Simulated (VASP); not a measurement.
# Hubbard U of the Co d shell in Zn₃Co from its linear response to a potential shift

## What is wanted

A DFT+U calculation of Zn₃Co needs a value of U for the Co d shell, and a value borrowed from another compound would carry that compound's screening with it. This memo obtains U from the way the shell's occupation answers a small potential shift on one Co atom. It also asks how uncertain U is, and whether the fitted lines predict the occupations at a shift left out of the fit.

The hexagonal structure (P6₃/mmc, 8 atoms in the cell, 2 of them Co) comes from a database of computed crystals and need not be the stable form. All occupations are computed with the LDA, in VASP 6.6.1 with plane waves and PAW.

| quantity | symbol | value | unit | origin |
| --- | --- | --- | --- | --- |
| withheld shift, counted positive where it draws electrons in | α^* | 0.2 | eV | setting of the series |

## The model

Let E(n) be the lowest energy with the d shell held at occupation n. An attractive shift α selects the occupation that minimises E(n) − αn, so that

dE/dn = α, and d²E/dn² = dα/dn = 1/χ, with χ = dn/dα.

Part of this curvature is no interaction: independent electrons also rehybridise when a level is shifted. That part is 1/χ₀, where χ₀ is the response with the Hartree and exchange-correlation potential frozen. The remainder is taken as the spurious curvature that U must cancel:

U = 1/χ − 1/χ₀

If relaxing the density made no difference, χ would equal χ₀ and U would vanish.

Two approximations enter here. Each response is taken as the slope of a straight line, and the shifted atom is treated alone, without the response matrix that links it to other sites, among them the second Co atom of the cell.

## Bare response

In the tables, u and w are the shift and the occupation less their means. The least-squares slope is S_xy/S_xx, the sum of u·w over the sum of u².

Frozen density; u = α less its mean, w = n less its mean; the sums of the last two columns are S_xx and S_xy (computed: VASP 6.6.1, plane waves and PAW, linear-response U, LDA):

| row | α (eV) | n | u | w | u² | u·w |
| --- | --- | --- | --- | --- | --- | --- |
| 1 | −0.2 | 7.239 | −0.15 | −0.1802 | 0.022500 | 0.027030 |
| 2 | −0.1 | 7.369 | −0.05 | −0.0502 | 0.002500 | 0.002510 |
| 3 | 0.0 | 7.481 | 0.05 | 0.0618 | 0.002500 | 0.003090 |
| 4 | 0.1 | 7.588 | 0.15 | 0.1688 | 0.022500 | 0.025320 |
| sum | −0.2 | 29.677 |  |  | 0.050000 | 0.057950 |
| mean | −0.05 | 7.4192 |  |  |  |  |

χ₀ = S_xy/S_xx = 0.057950/0.050000 = 1.16 eV⁻¹

The line's occupation at zero shift follows from the means:

n₀(0) = 7.4192 − 1.16 × (−0.05) = 7.4772

The computed value there is 7.481, so the line already misses by about 0.004. The response bends: the first step of 0.1 eV adds about 0.13 electrons, each of the next two only about 0.11.

## Screened response

Relaxed density; u = α less its mean, w = n less its mean; the sums of the last two columns are S_xx and S_xy (computed: VASP 6.6.1, plane waves and PAW, linear-response U, LDA):

| row | α (eV) | n | u | w | u² | u·w |
| --- | --- | --- | --- | --- | --- | --- |
| 1 | −0.2 | 7.448 | −0.15 | −0.0245 | 0.022500 | 0.0036750 |
| 2 | −0.1 | 7.464 | −0.05 | −0.0085 | 0.002500 | 0.0004250 |
| 3 | 0.0 | 7.481 | 0.05 | 0.0085 | 0.002500 | 0.0004250 |
| 4 | 0.1 | 7.497 | 0.15 | 0.0245 | 0.022500 | 0.0036750 |
| sum | −0.2 | 29.890 |  |  | 0.050000 | 0.0082000 |
| mean | −0.05 | 7.4725 |  |  |  |  |

χ = 0.0082000/0.050000 = 0.164 eV⁻¹

n(0) = 7.4725 − 0.164 × (−0.05) = 7.4807

Residuals of the line, n less (intercept + slope × α) (arithmetic):

| α | n | line | residual |
| --- | --- | --- | --- |
| −0.2 | 7.448 | 7.4479 | 0.0001 |
| −0.1 | 7.464 | 7.4643 | −0.0003 |
| 0.0 | 7.481 | 7.4807 | 0.0003 |
| 0.1 | 7.497 | 7.4971 | −0.0001 |

The scatter s is the root of the sum of squared residuals divided by 4 − 2 = 2, the number of points less the two fitted constants:

s = 3.2×10⁻⁴

The occupations are printed to a thousandth of an electron, and rounding alone gives a typical error of about 3×10⁻⁴. The scatter is therefore about what the printing alone would cause.

## U and its doubt

U = 1/0.164 eV − 1/1.16 eV = 5.24 eV

An error in the screened slope carries over as δU = δχ/χ². With the standard error of the slope, s/√S_xx, this gives

σ_U = (3.2×10⁻⁴)/√0.050000/0.164² = 0.053 eV

The screening ratio is

χ₀/χ = 1.16/0.164 = 7.07

An equal error in the bare slope thus counts about 50 times less. The bare slope is, however, much less well defined. U is meant as a derivative at zero shift, and the two steps adjoining zero give a slope of about 1.1 eV⁻¹ instead of 1.16 eV⁻¹. That would lower U by about 0.05 eV, as much as the standard error from the screened slope. The bend in the frozen series therefore belongs in the error budget, although 1/χ₀ is the smaller term.

## Prediction for the withheld shift

At α* = 0.2 eV, one step beyond the fitted range, the lines give:

Frozen density: n₀* = 7.4772 + 1.16 × 0.2 = 7.709

Relaxed density: n* = 7.4807 + 0.164 × 0.2 = 7.513

The second result falls halfway between 7.513 and 7.514 before rounding; the lower value is printed.

| quantity | this estimate | held against | unit | estimate less reference |
| --- | --- | --- | --- | --- |
| occupation at the withheld shift, frozen density | 7.709 | 7.699 (a) | – | +0.010 |
| the same, relaxed density | 7.513 | 7.514 (a) | – | −0.0010 |
| U, against the same rule on all five shifts | 5.24 | 5.18 (b) | eV | +0.060 (+1.2 %) |

(a) Full calculation of the withheld shift, by VASP 6.6.1, plane waves and PAW, linear-response U, LDA.

(b) Full calculation: VASP 6.6.1, plane waves and PAW, linear-response U, LDA.

The references for the occupations are full calculations at the withheld shift, at the same LDA level. The relaxed prediction agrees within rounding.

The frozen prediction is too high by 0.010 electrons, and the bend accounts for this. The steep first step tilts the fitted line upwards, so that at 0.1 eV it already lies about 0.005 above the computed point. The last step, from 7.588 to 7.699, adds about 0.005 electrons less than the line's slope requires, and supplies the other half of the miss.

The reference for U applies the same rule to all five shifts, four of which are already in the fit. It tests only stability, and the difference of 0.060 eV is about one standard error, which counts as agreement.

## The number to use, and its limits

From the diagonal response alone, U is 5.2 eV for this cell and this definition of the shell. The scatter and the bend of the fitted lines make it uncertain by about 0.1 eV. That margin is the error of the fit, on a k mesh that is not varied here, and not the full error of a U meant for DFT+U. Five limits lie outside it.

- **The second Co atom.** Its response to the shift belongs to the same runs but is left out here. Inverting a matrix for both Co atoms, instead of one diagonal element, makes 1/χ and 1/χ₀ larger. The first change raises U and the second lowers it; the net effect is not worked out in this memo.
- **Cell size.** The shift is repeated in every periodic image. A converged U needs a larger cell, with the response between all its sites.
- **Lattice.** No relaxation of the cell within the LDA enters this memo. U holds for the lattice as used, and may differ at the LDA's own equilibrium volume.
- **Projectors.** The occupation is counted in the atomic spheres of the PAW data. The value can't be carried to a code or setting that defines the d shell otherwise.
- **Use in a metal.** Treating all the interaction curvature as spurious is best justified for a shell weakly coupled to its surroundings. In an intermetallic with itinerant d electrons, a +U correction can overcorrect even when U itself is well determined.

The first improvement is to include the second Co atom in a response matrix for this cell; the next is a larger cell with the full matrix between sites. Occupations written with more digits, from tightly converged runs, would reduce the error of χ. Smaller shifts placed evenly about zero would fix χ₀, and a k mesh denser than 4×4×4 would show whether the uneven frozen steps come from the sampling of the Fermi surface, which is a conjecture here. Photoemission from the Co d bands, compared with calculations with and without U, would test whether the correction helps.

## What the hit and the miss say about Zn₃Co

The Co d shell is soft for independent electrons but stiff once the density may relax. Electrons drawn into the shell raise its potential, and this repulsion cancels about six sevenths of the bare response.

The same repulsion can explain why one line predicts well and the other does not. If U is constant, 1/χ and 1/χ₀ change by equal amounts from one occupation to another, and therefore

δχ/χ = (χ/χ₀) · δχ₀/χ₀

A relative change in the bare slope reaches the screened slope about seven times weaker. The two slopes have to be compared at equal occupation, not at equal shift. Over all five shifts the relaxed occupation moves only from 7.448 to 7.514, a range that lies within the two frozen steps adjoining zero. The steep first frozen step lies at occupations that the relaxed series never reaches.

The ratio of the two frozen steps adjoining zero is

(7.481 − 7.369)/(7.588 − 7.481) = 1.05

Screening reduces this relative change of 0.05 to

0.05/7.07 = 0.007

In a relaxed step of 0.1 eV that amounts to

0.164 × 0.1 × 0.007 = 0.0001

electrons, which is below the last printed digit. The accurate relaxed prediction is thus what strong screening with a constant U would give, though it does not prove that U is constant. The frozen response, as computed on this k mesh, is not linear over the range of shifts.

Measured cost of this study's runs, whether or not they are used above (VASP, Zn3Co, 8 atoms, k-mesh 4×4×4, cutoff 350 eV), all on 2 MPI ranks of AMD EPYC 7R43 (Zen 3), shared host:

| run | level | runs | wall time |
| --- | --- | --- | --- |
| SCF | LDA, spin-polarised | 1 | 44 s |
| states at fixed density | LDA+U, spin-polarised | 4 | 8.4 to 11 s each |
| SCF | LDA+U, spin-polarised | 4 | 17 to 24 s each |

Each time is that of one step. Some steps read the files of earlier runs, which need not all be listed here.

[Starting structures of one or more of these runs were taken from the Materials Project.]
